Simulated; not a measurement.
## TiSi2 with a Si vacancy: spectral function in the small cell's zone

Aim: the bands of TiSi2 with a Si vacancy unfolded onto the small cell's zone, to see what the defect does to them.

Main program and level: unnamed code; DFT, PBE, plane-wave PAW, default files, scalar-relativistic.

**1. The host crystal**

Symmetry: Cmcm, No. 63, orthorhombic system. Conventional cell: a = 3.530 Å, b = 13.519 Å, c = 3.565 Å, α = 90.00°, β = 90.00°, γ = 90.00°. Nearest to Ti lie 10 Si at 2.58 to 2.81 Å. Nearest to Si lie 4 Si at 2.51 Å and 4 Ti at 2.66 to 2.67 Å. Nearest to Si lie 2 Si at 2.38 Å and 6 Ti at 2.58 to 2.81 Å. Farther neighbours are not listed.

**2. The host crystal**

The perfect host is the reference for the supercell.

input.yaml reads:

```yaml
crystal:
  lattice:
    - [1.765105025, -6.759281535, 0.0]
    - [1.765105025, 6.759281535, 0.0]
    - [0.0, 0.0, 3.56517397]
  atoms:
    - { symbol: Ti, position: [0.10311808, 0.89688192, 0.25] }
    - { symbol: Ti, position: [0.89688192, 0.10311808, 0.75] }
    - { symbol: Si, position: [0.75031482, 0.24968518, 0.25] }
    - { symbol: Si, position: [0.24968518, 0.75031482, 0.75] }
    - { symbol: Si, position: [0.44174855, 0.55825145, 0.25] }
    - { symbol: Si, position: [0.55825145, 0.44174855, 0.75] }
kpoints:
  mp_grid: { grid: [12, 12, 12] }
  band_path:
    path:
      - [[0.0, 0.0, 0.0], [-0.5, 0.5, 0.0], [-0.267048, 0.732952, 0.0]]
      - [[0.267048, 0.267048, 0.0], [0.0, 0.0, 0.0], [0.0, 0.0, 0.5], [0.267048, 0.267048, 0.5]]
      - [[-0.267048, 0.732952, 0.5], [-0.5, 0.5, 0.5]]
    npoints: 11
scf:
  occupations: { method: fermi_dirac, width: 0.05 }
  n_extra_bands: 12
hamiltonian:
  xc: pbe
  pseudopotentials: { kind: paw }
output:
  forces: true
  stress: true
  dos:
    projected: true
    de: 0.05
    e_range: [-30, 12]
    nscf_kmesh: { grid: [16, 16, 16] }
  fatbands: true
```

The run is started by

```console
> dft run input.yaml --threads 2 --pin off --max-ram 6144MiB --backend cpu --events-out ev --progress --plain --runs-dir out
```

Numbers of over 12 decimals in the logs are rounded to 6 here.

The log of the run:

```text
scf.n_extra_bands = 12 over 20 filled bands (N_el = 40.0): the run solves 32 bands
Engine: dft, aarch64-unknown-linux-gnu
Pseudopotentials: kind: paw
Pseudopotential: Ti, paw, valence charge 12, recommended cutoff 420 eV (normal), Ti.paw
Pseudopotential: Si, paw, valence charge 4, recommended cutoff 420 eV (normal), Si.paw
Functional definition: PBE
  parameter kappa = 0.804
  parameter beta = 0.066725
  exchange = pbe_x(kappa = kappa, mu = beta*pi^2/3)
  correlation = pbe_c(beta = beta)
Crystal: 6 atoms, lattice volume = 85.071 Å³
Basis set: ecut = 420 eV, 1669 PW (Γ), exchange–correlation on 96×96×48 points (8 copies of the dense FFT grid, shifted against one another)
Bands: 32, of which v1, the nominal top of the filled ones, is band 20 counted from 1 (19 counted from 0)
Symmetry: 8 space group operations
Space group: Cmcm (ITA 63), of the structure as read, at distance tolerance 4.4e-5 Å
k-points: 301 of 1728
Non-local potential: Ti, projectors of the file, l = 0: 3, l = 1: 2, l = 2: 3, l = 3: 1
Non-local potential: Si, projectors of the file, l = 0: 2, l = 1: 2, l = 2: 2
PAW form: soft (Blöchl's): semilocal exchange-correlation on the pseudo side does not see the compensation charge
PAW one-centre angular grid: Ti, 590 points (default); XC on 64 Gauss nodes
PAW one-centre angular grid: Si, 110 points (default); XC on 64 Gauss nodes
Initial density: superposition of atomic densities (neutral atoms: chi_scale 0, normalization atom), corrected by the library's trained network
Initial wavefunctions: pseudopotential atomic-orbital guess
Functional: x = pbe(κ = 0.804, μ = 0.219515), c = pbe(β = 0.066725)
SCF iter   1: F=—  HF=-7545.969938 eV  |F-HF|=—  |Δ(HF+E_count)|=         —  Δρ=5.87e-3  dr2=4.56e-2  ethr=1.77e-3  ⟨swp⟩=5.4  Hψ=44644  notcnv=0  defer=106
preconditioner: auto → Kerker (q_TF=auto, 2.406 Å⁻¹)  [metal: Δε(μ)=0.002 eV  Ē_g=7.639 eV  σ=0.050 eV  W_gap=0.01  n_scr=18 (ndim 8)  ℏωp=19.7 eV  f_vac=0.000  D(μ)=1.67/eV (n_scr^D=10)]
SCF iter   2: F=—  HF=-7545.965978 eV  |F-HF|=—  |Δ(HF+E_count)|=   3.96e-3  Δρ=3.04e-3  dr2=1.45e-2  ethr=1.14e-4  ⟨swp⟩=1.8  Hψ=12893  notcnv=0  defer=570
SCF iter   3: F=—  HF=-7545.964358 eV  |F-HF|=—  |Δ(HF+E_count)|=   1.62e-3  Δρ=3.01e-4  dr2=2.63e-4  ethr=3.63e-5  ⟨swp⟩=2.0  Hψ=9667  notcnv=0  defer=570
SCF iter   4: F=—  HF=-7545.964327 eV  |F-HF|=—  |Δ(HF+E_count)|=   3.06e-5  Δρ=8.89e-5  dr2=1.38e-5  ethr=6.56e-7  ⟨swp⟩=2.1  Hψ=10720  notcnv=0  defer=570
SCF iter   5: F=—  HF=-7545.964408 eV  |F-HF|=—  |Δ(HF+E_count)|=   8.03e-5  Δρ=1.71e-5  dr2=6.25e-7  ethr=3.46e-8  ⟨swp⟩=2.1  Hψ=11252  notcnv=0  defer=571
SCF iter   6: F=-7545.964407 eV  HF=-7545.964407 eV  |F-HF|=1.01e-8  |Δ(HF+E_count)|=   6.80e-8  Δρ=4.46e-6  dr2=2.03e-8  ethr=2.50e-10  ⟨swp⟩=8.5  Hψ=42229  notcnv=0
SCF 1 converged in 6 iterations: F = -7545.964407 eV  dr2 = 2.03e-8
  greatest PAW one-centre occupation: 0.999 electrons in one spin orbital (limit 2), on the Ti atom at site 1 (counted from 0), in its partial waves of l = 0
NSCF: frozen V_eff on 69 k-points
NSCF: frozen V_eff on 657 k-points
SCF converged after 6 iterations
Free energy (F): -7545.964407 eV
Harris-Foulkes:  -7545.964407 eV  (|F-HF|=1.01e-8)
Internal energy: -7545.950880 eV  (E = F + TS)
E sigma→0 (E₀):  -7545.957644 eV
Entropy (-TS):   -0.013527 eV (-2.255 meV/atom)
Fermi energy:    12.954789 eV
--- Per-component energies (eV) ---
  E_band       = -223.581109
  E_kinetic    = 720.757479
  E_local      = -2069.738134  (includes V_loc(G=0)·N_el)
  E_nonlocal   = 118.714231
  E_hartree    = 900.659790
  E_xc         = -423.443018
  E_vxc        = -441.474376  (∫ρ·V_xc dr)
  E_paw        = -4147.083568  (= ΣΔE_a)
  E_vpaw       = -353.159915  (= ΣTr[D̂ρ^β])
  E_aug_tail   = 0.000284  (compensation charges beyond the density's cutoff)
  E_ewald      = -2645.817945
  E_smearing   = -0.013527  (= −TS)
  E_closure    = -0.000000  (closes the sum)
  Σ components = -7545.964407   (vs F -7545.964407, Δ=0.00e0)
--- Forces (eV/Å), atoms counted from 1 ---
  atom   1  Ti     0.00000000     0.00835305     0.00000000
  atom   2  Ti     0.00000000    -0.00835305     0.00000000
  atom   3  Si     0.00000000     0.00104768     0.00000000
  atom   4  Si     0.00000000    -0.00104768     0.00000000
  atom   5  Si     0.00000000     0.18588357     0.00000000
  atom   6  Si     0.00000000    -0.18588357     0.00000000
  max |Σ_I F_I| component: 2.78e-17 eV/Å
--- Stress (GPa, compression-positive) ---
        1.710639       0.000000       0.000000
        0.000000       1.653225       0.000000
        0.000000       0.000000       2.177991
  P = ⅓ Tr σ = 1.8473 GPa (18.473 kbar)
--- Band table (eV; the first three rows and the last of 301) ---
  k-point 0: bands = [... 16 lower, 10.8144, 10.8711, 10.8920, 13.4345, 13.6821, 13.7887, 13.8577, 14.3292, ... 8 higher]
  k-point 1: bands = [... 16 lower, 10.8359, 10.8649, 11.1552, 13.2561, 13.5646, 13.7325, 13.9628, 14.5888, ... 8 higher]
  k-point 2: bands = [... 16 lower, 10.9187, 11.0170, 11.7967, 12.8948, 13.3122, 13.4826, 14.3939, 14.6742, ... 8 higher]
  k-point 300: bands = [... 16 lower, 10.9260, 10.9260, 12.0894, 12.0894, 13.4396, 13.4396, 14.6405, 14.6405, ... 8 higher]
```

Run time: 42 s. Hardware: 2 threads of Arm Neoverse V2, shared host; peak memory 1 GiB; 84 s of CPU time.

The column dr2 measures how far the density is from self-consistency, as an energy; F and HF (Harris–Foulkes) agree once it is small.

This step gave:

```yaml
free_energy: -7545.9644 eV
energy_at_zero_smearing: -7545.9576 eV
smearing_term_ts: 0.01353 eV
fermi_energy: 12.95 eV
symmetry_operations: 8
pressure: 1.847 GPa
zero_of_energy: Fermi level
share_of_occupied_states_in_no_projected_shell: 0.017 of the occupied states in the window
dos_at_the_fermi_level: 1.347 states/eV/cell
```

Electronic bands along the path, in eV, zero at the Fermi level; # counts the bands kept:

```csv
point,#9,#10,#11,#12,#13,#14,#15,#16
Γ,-2.15,-2.09,-2.07,0.47,0.72,0.83,0.90,1.37
0.45 of the way,-2.33,-2.03,-1.31,0.44,0.69,0.84,0.87,0.98
Y,-2.52,-1.95,-1.18,0.40,0.66,0.75,0.92,1.14
0.45 of the way,-2.69,-1.60,-0.30,-0.15,0.06,0.18,1.13,1.75
C0,-1.73,-1.12,-0.77,-0.72,-0.22,1.16,1.41,1.57
jump to Σ0,-1.73,-1.12,-0.77,-0.72,-0.22,1.16,1.41,1.57
0.55 of the way,-2.29,-1.59,-1.34,-0.51,0.76,0.81,0.99,1.13
Γ,-2.15,-2.09,-2.07,0.47,0.72,0.83,0.90,1.37
0.45 of the way,-1.93,-1.86,-0.68,-0.31,0.25,0.39,1.44,1.71
Z,-1.63,-1.63,-0.03,-0.03,0.84,0.84,1.48,1.48
0.45 of the way,-2.81,-2.81,-1.31,-1.31,0.51,0.51,1.77,1.77
A0,-3.36,-3.36,-2.36,-2.36,1.81,1.81,1.90,1.90
jump to E0,-3.36,-3.36,-2.36,-2.36,1.81,1.81,1.90,1.90
0.45 of the way,-3.04,-3.04,-2.45,-2.45,1.72,1.72,1.81,1.81
T,-2.03,-2.03,-0.87,-0.87,0.48,0.48,1.68,1.68
```

Of the projections kept (Ti s, Ti d, Si s, Si p, not projected), the largest for each band there; the rest of the weight can lie on other orbitals:

```csv
point,#9,#10,#11,#12,#13,#14,#15,#16
Γ,Ti d 0.71,Si p 0.58,Si p 0.39,Ti d 0.96,Si s 0.57,Ti d 0.97,Ti d 0.90,Ti d 0.50
Y,Ti d 0.69,Si p 0.79,Ti d 0.60,Ti d 0.95,Ti d 0.89,Ti d 0.68,Ti d 0.98,Si s 0.53
C0,Si p 0.51,Ti d 0.65,Ti d 0.76,Ti d 0.65,Ti d 0.63,Si s 0.34,Si p 0.58,Ti d 0.92
Σ0,Si p 0.51,Ti d 0.65,Ti d 0.76,Ti d 0.65,Ti d 0.63,Si s 0.34,Si p 0.58,Ti d 0.92
Γ,Ti d 0.71,Si p 0.58,Si p 0.39,Ti d 0.96,Si s 0.57,Ti d 0.97,Ti d 0.90,Ti d 0.50
Z,Ti d 0.72,Ti d 0.72,Ti d 0.61,Ti d 0.61,Si p 0.59,Si p 0.59,Si p 0.54,Si p 0.54
```

Maxima picked by a test of local sharpness, so broad peaks and shoulders can be missing; peaks within 0.45 eV of a curve's cut are left out. Valence peaks, by row:

```csv
photon energy (eV),binding energy (eV),height (% of the maximum within 13 eV),main shell,its share (%)
21.2,7.65,11.83,Ti 3d,72.23
21.2,2.1,100,Ti 3d,94.23
40.8,7.65,13.64,Ti 3d,61.66
40.8,2.1,100,Ti 3d,92.73
250,7.7,25.24,Si 3s,47.38
250,2.25,100,Ti 3d,73.41
1487,10.55,94.83,Si 3s,85.18
1487,7.75,94.37,Si 3s,82.58
1487,5.15,76.18,Si 3s,51.01
1487,2.6,100,Si 3p,42.6
8048,10.65,100,Si 3s,88.12
8048,7.75,92.76,Si 3s,91.96
8048,5.2,60.26,Si 3s,70.89
8048,4.05,53.16,Si 3s,66.72
```

The spectra weight each projected shell by its atomic cross section (Dirac–Hartree–Slater) and angular factor, for unpolarised light with the analyser at 54.7° from the beam. Broadening, on top of any smearing of the DOS itself: a Gaussian of 0.45 eV and a Lorentzian of 0.05 eV plus 0.05 times the binding energy (full widths), Fermi edge at 300 K. Curves are cut 10 eV under the photon energy, above any shell that the free atom's threshold puts out of reach, or at the lower edge of the window: 11.2 eV at 21.2 eV, 14.6 eV at 40.8 eV, 14.6 eV at 250 eV, 14.6 eV at 1486.7 eV and 14.6 eV at 8047.8 eV. Dipole terms alone, which is rough above 3 keV; no background, satellites or final-state effects.

How the area divides among the shells (%):

```csv
shell,21.2 eV,40.8 eV,250 eV,1486.7 eV,8047.8 eV
Ti 4s,0.3,0.4,1.3,5.3,11.4
Ti 3d,88.2,83.2,53.6,13.5,1.2
Si 3s,2.9,6.2,18.1,58.9,80.8
Si 3p,8.4,10.1,26.7,21.6,6.2
```

The DOS rests on a finite mesh, so a small value at the Fermi level is uncertain. At the Fermi level the DOS is 1.35 states/eV a cell, and on the broadened curves Ti 3d holds 73 % of the total there.

**3. Relaxing the atoms**

System of this step: Ti8Si15. The cell holds 23 atoms: 8 Ti and 15 Si. Its edges and angles: a = 6.986 Å, b = 7.060 Å, c = 7.956 Å, α = 63.7°, β = 96.4°, γ = 104.6°. It derives from TiSi2. How the cell was made: vacancy; removed: Si. Nearest the centre at fractional (0.499, 0.187, 0.875): Si10 at 2.51 Å, Si12 at 2.51 Å, Si9 at 2.51 Å, Si11 at 2.51 Å, Ti8 at 2.66 Å, Ti7 at 2.66 Å, Ti1 at 2.67 Å, Ti3 at 2.67 Å.

Atoms near a foreign or missing neighbour move off the ideal sites, so they are relaxed first.

input.yaml reads:

```yaml
crystal:
  lattice:
    - [-1.765105025, -6.759281535, 0.0]
    - [7.0604201, 0.0, 0.0]
    - [3.53021005, 0.0, 7.13034794]
  atoms:
    - { symbol: Ti, position: [0.20623616, 0.98905904, 0.125] }
    - { symbol: Ti, position: [0.20623616, 0.48905904, 0.125] }
    - { symbol: Ti, position: [0.20623616, 0.23905904, 0.625] }
    - { symbol: Ti, position: [0.20623616, 0.73905904, 0.625] }
    - { symbol: Ti, position: [0.79376384, 0.26094096, 0.375] }
    - { symbol: Ti, position: [0.79376384, 0.76094096, 0.375] }
    - { symbol: Ti, position: [0.79376384, 0.51094096, 0.875] }
    - { symbol: Ti, position: [0.79376384, 0.01094096, 0.875] }
    - { symbol: Si, position: [0.50062964, 0.31265741, 0.125] }
    - { symbol: Si, position: [0.50062964, 0.81265741, 0.125] }
    - { symbol: Si, position: [0.50062964, 0.56265741, 0.625] }
    - { symbol: Si, position: [0.50062964, 0.06265741, 0.625] }
    - { symbol: Si, position: [0.49937036, 0.93734259, 0.375] }
    - { symbol: Si, position: [0.49937036, 0.43734259, 0.375] }
    - { symbol: Si, position: [0.49937036, 0.68734259, 0.875] }
    - { symbol: Si, position: [0.8834971, 0.158374275, 0.125] }
    - { symbol: Si, position: [0.8834971, 0.658374275, 0.125] }
    - { symbol: Si, position: [0.8834971, 0.408374275, 0.625] }
    - { symbol: Si, position: [0.8834971, 0.908374275, 0.625] }
    - { symbol: Si, position: [0.1165029, 0.091625725, 0.375] }
    - { symbol: Si, position: [0.1165029, 0.591625725, 0.375] }
    - { symbol: Si, position: [0.1165029, 0.341625725, 0.875] }
    - { symbol: Si, position: [0.1165029, 0.841625725, 0.875] }
kpoints:
  mp_grid: { grid: [4, 6, 6] }
scf:
  occupations: { method: fermi_dirac, width: 0.05 }
  n_extra_bands: 24
hamiltonian:
  xc: pbe
  pseudopotentials: { kind: paw }
output:
  forces: true
relax:
  f_tol: 0.04
  max_steps: 40
```

The log of the run:

```text
[...]
Crystal: 23 atoms, lattice volume = 340.284 Å³
Basis set: ecut = 420 eV, 6681 PW (Γ), exchange–correlation on 96×96×108 points (8 copies of the dense FFT grid, shifted against one another)
Bands: 102, of which v1, the nominal top of the filled ones, is band 78 counted from 1 (77 counted from 0)
Symmetry: 2 space group operations
[...]
k-points: 47 of 144 (time reversal used)
[...]
SCF iter   1: F=—  HF=-29546.526223 eV  |F-HF|=—  |Δ(HF+E_count)|=         —  Δρ=4.20e-3  dr2=8.49e-2  ethr=1.77e-3  ⟨swp⟩=6.7  Hψ=21627  notcnv=0  defer=70
[...]
SCF iter   6: F=-29546.516299 eV  HF=-29546.516299 eV  |F-HF|=7.70e-7  |Δ(HF+E_count)|=   8.07e-7  Δρ=1.75e-5  dr2=2.62e-6  ethr=1.71e-8  ⟨swp⟩=2.7  Hψ=14328  notcnv=0
SCF 1 converged in 6 iterations: F = -29546.516299 eV  dr2 = 2.62e-6
[...]
relax step   1: F+E_penalty+E_count = -29546.51629853 eV  Δ(F+E_penalty+E_count) = +0.000e0 eV  max|allowed force component| = 5.515e-1 eV/Å  Δτ_max = 0.0000 Å  (6 SCF iters, dr2 threshold 4.00e-5 eV, accepted)
[...]
iter 1 solved again at ethr=2.82e-4 eV; its pass at ethr=3.10e-3 eV (dr2=4.40e-1 eV) is discarded
[...]
SCF iter   6: F=-29546.729902 eV  HF=-29546.729903 eV  |F-HF|=6.71e-7  |Δ(HF+E_count)|=   1.96e-6  Δρ=1.64e-5  dr2=1.79e-6  ethr=1.22e-8  ⟨swp⟩=4.0  Hψ=14167  notcnv=0
SCF 2 converged in 6 iterations: F = -29546.729902 eV  dr2 = 1.79e-6
relax step   2: F+E_penalty+E_count = -29546.72990188 eV  Δ(F+E_penalty+E_count) = -2.136e-1 eV  max|allowed force component| = 3.493e-1 eV/Å  Δτ_max = 0.0712 Å  (6 SCF iters, dr2 threshold 1.90e-5 eV, accepted)
SCF iter   1: F=—  HF=-29546.784278 eV  |F-HF|=—  |Δ(HF+E_count)|=         —  Δρ=3.04e-3  dr2=7.33e-2  ethr=1.50e-3  ⟨swp⟩=3.2  Hψ=8814  notcnv=0  defer=439
[...]
SCF iter   6: F=-29546.777422 eV  HF=-29546.777423 eV  |F-HF|=2.66e-7  |Δ(HF+E_count)|=   6.39e-7  Δρ=8.04e-6  dr2=5.28e-7  ethr=2.88e-9  ⟨swp⟩=2.2  Hψ=14701  notcnv=0
SCF 3 converged in 6 iterations: F = -29546.777422 eV  dr2 = 5.28e-7
relax step   3: F+E_penalty+E_count = -29546.77742236 eV  Δ(F+E_penalty+E_count) = -4.752e-2 eV  max|allowed force component| = 1.359e-1 eV/Å  Δτ_max = 0.0627 Å  (6 SCF iters, dr2 threshold 7.62e-6 eV, accepted)
[...]
relax step   4: F+E_penalty+E_count = -29546.78017928 eV  Δ(F+E_penalty+E_count) = -2.757e-3 eV  max|allowed force component| = 5.486e-2 eV/Å  Δτ_max = 0.0148 Å  (6 SCF iters, dr2 threshold 2.80e-6 eV, accepted)
SCF iter   1: F=—  HF=-29546.781088 eV  |F-HF|=—  |Δ(HF+E_count)|=         —  Δρ=3.22e-4  dr2=6.79e-4  ethr=7.59e-6  ⟨swp⟩=2.2  Hψ=8646  notcnv=0  defer=439
[...]
SCF iter   6: F=-29546.781092 eV  HF=-29546.781092 eV  |F-HF|=1.09e-9  |Δ(HF+E_count)|=   1.90e-9  Δρ=6.03e-7  dr2=2.52e-9  ethr=1.24e-11  ⟨swp⟩=1.5  Hψ=12909  notcnv=0
SCF 5 converged in 6 iterations: F = -29546.781092 eV  dr2 = 2.52e-9
relax step   5: F+E_penalty+E_count = -29546.78109213 eV  Δ(F+E_penalty+E_count) = -9.129e-4 eV  max|allowed force component| = 5.645e-3 eV/Å  Δτ_max = 0.0075 Å  (6 SCF iters, accepted)
SCF converged after 6 iterations
Free energy (F): -29546.781092 eV
[...]
Internal energy: -29546.720143 eV  (E = F + TS)
E sigma→0 (E₀):  -29546.750617 eV
Entropy (-TS):   -0.060949 eV (-2.650 meV/atom)
Fermi energy:    12.052485 eV
[...]
--- Forces (eV/Å), atoms counted from 1 ---
  atom   1  Ti    -0.00049715    -0.00172338     0.00135410
  atom   2  Ti    -0.00130332    -0.00435052     0.00246395
  atom   3  Ti    -0.00049715    -0.00172338    -0.00135410
  atom   4  Ti    -0.00130332    -0.00435052    -0.00246395
  atom   5  Ti    -0.00027727    -0.00137122     0.00034694
  atom   6  Ti    -0.00027727    -0.00137122    -0.00034694
  atom   7  Ti     0.00141403     0.00390613     0.00000000
  atom   8  Ti     0.00106005     0.00564556     0.00000000
  atom   9  Si    -0.00043584    -0.00104386     0.00071446
  atom  10  Si     0.00007504    -0.00092373     0.00032796
  atom  11  Si    -0.00043584    -0.00104386    -0.00071446
  atom  12  Si     0.00007504    -0.00092373    -0.00032796
  atom  13  Si     0.00000626     0.00380717     0.00047936
  atom  14  Si     0.00000626     0.00380717    -0.00047936
  atom  15  Si    -0.00075523    -0.00092575     0.00000000
  atom  16  Si     0.00194667     0.00173170     0.00217864
  atom  17  Si    -0.00136997    -0.00122452     0.00094131
  atom  18  Si     0.00194667     0.00173170    -0.00217864
  atom  19  Si    -0.00136997    -0.00122452    -0.00094131
  atom  20  Si     0.00094005     0.00157020    -0.00153830
  atom  21  Si     0.00094005     0.00157020     0.00153830
  atom  22  Si     0.00144193    -0.00053717     0.00000000
  atom  23  Si    -0.00132888    -0.00102731     0.00000000
  max |Σ_I F_I| component: 5.12e-6 eV/Å
--- Relaxed structure (5 steps of the walk, 5 accepted, 0 SCFs on fresh bases) ---
  F+E_penalty+E_count = -29546.78109213 eV   max|allowed force component| = 5.645e-3 eV/Å
  atoms:
    - { symbol: Ti, position: [0.199986, 0.983721, 0.132281] }
    - { symbol: Ti, position: [0.203166, 0.489230, 0.123612] }
    - { symbol: Ti, position: [0.199986, 0.241002, 0.617719] }
    - { symbol: Ti, position: [0.203166, 0.737842, 0.626388] }
    - { symbol: Ti, position: [0.794159, 0.261765, 0.373754] }
    - { symbol: Ti, position: [0.794159, 0.760519, 0.376246] }
    - { symbol: Ti, position: [0.801378, 0.520364, 0.875000] }
    - { symbol: Ti, position: [0.798016, 0.00469458, 0.875000] }
    - { symbol: Si, position: [0.501843, 0.304221, 0.115183] }
    - { symbol: Si, position: [0.501768, 0.831275, 0.115498] }
    - { symbol: Si, position: [0.501843, 0.544403, 0.634817] }
    - { symbol: Si, position: [0.501768, 0.071773, 0.634502] }
    - { symbol: Si, position: [0.498191, 0.931758, 0.385682] }
    - { symbol: Si, position: [0.498191, 0.442441, 0.364318] }
    - { symbol: Si, position: [0.499841, 0.687364, 0.875000] }
    - { symbol: Si, position: [0.873560, 0.157396, 0.119505] }
    - { symbol: Si, position: [0.884464, 0.659851, 0.124805] }
    - { symbol: Si, position: [0.873560, 0.401901, 0.630495] }
    - { symbol: Si, position: [0.884464, 0.909657, 0.625195] }
    - { symbol: Si, position: [0.115006, 0.092703, 0.372427] }
    - { symbol: Si, position: [0.115006, 0.590130, 0.377573] }
    - { symbol: Si, position: [0.128275, 0.337052, 0.875000] }
    - { symbol: Si, position: [0.128832, 0.851594, 0.875000] }
```

It took 4.5 min on 2 threads; peak memory 1.5 GiB.

The steps of the relaxation:

```csv
step,energy less that of the first step (eV),largest force component (eV/Å)
1,0.0000,0.5515
2,-0.2136,0.3493
3,-0.2611,0.1359
4,-0.2639,0.0549
5,-0.2648,0.0056
```

Forces are held to the 2 operations that the run works with; a distortion that breaks them can't arise in this run.

The atoms that moved most (Å):

```csv
atom,dx,dy,dz,length
Si11,-0.096,-0.008,0.070,0.119
Si9,-0.096,-0.008,-0.070,0.119
Si12,0.096,-0.008,0.068,0.118
Si10,0.096,-0.008,-0.068,0.118
Si23,0.049,-0.083,0.000,0.096
Si22,-0.053,-0.080,0.000,0.096
Si16,-0.009,0.067,-0.039,0.078
Si18,-0.009,0.067,0.039,0.078
```

This step gave:

* free energy: -29546.7811 eV
* energy at zero smearing: -29546.7506 eV
* smearing term TS: 0.06095 eV
* Fermi energy: 12.05 eV
* symmetry operations: 2

The relaxation ends 12 meV an atom lower, with a largest force component of 0.0056 eV/Å.

(Part 1 of 3 ends here.)

[Logs are printed without paths, hosts, clocks, repeated set-up lines and the standing remarks that a program may print on its own settings, such as how far it seeks lower states.]

[Hosts, paths, dates, database ids (printed as entryN), source tags and the programs' standing remarks are cut or masked in the printed files.]

[Maps of the electrostatic potential energy from the program leave out the sawtooth potential of an applied field or a dipole correction, so their vacuum need not be flat; work functions include it.]
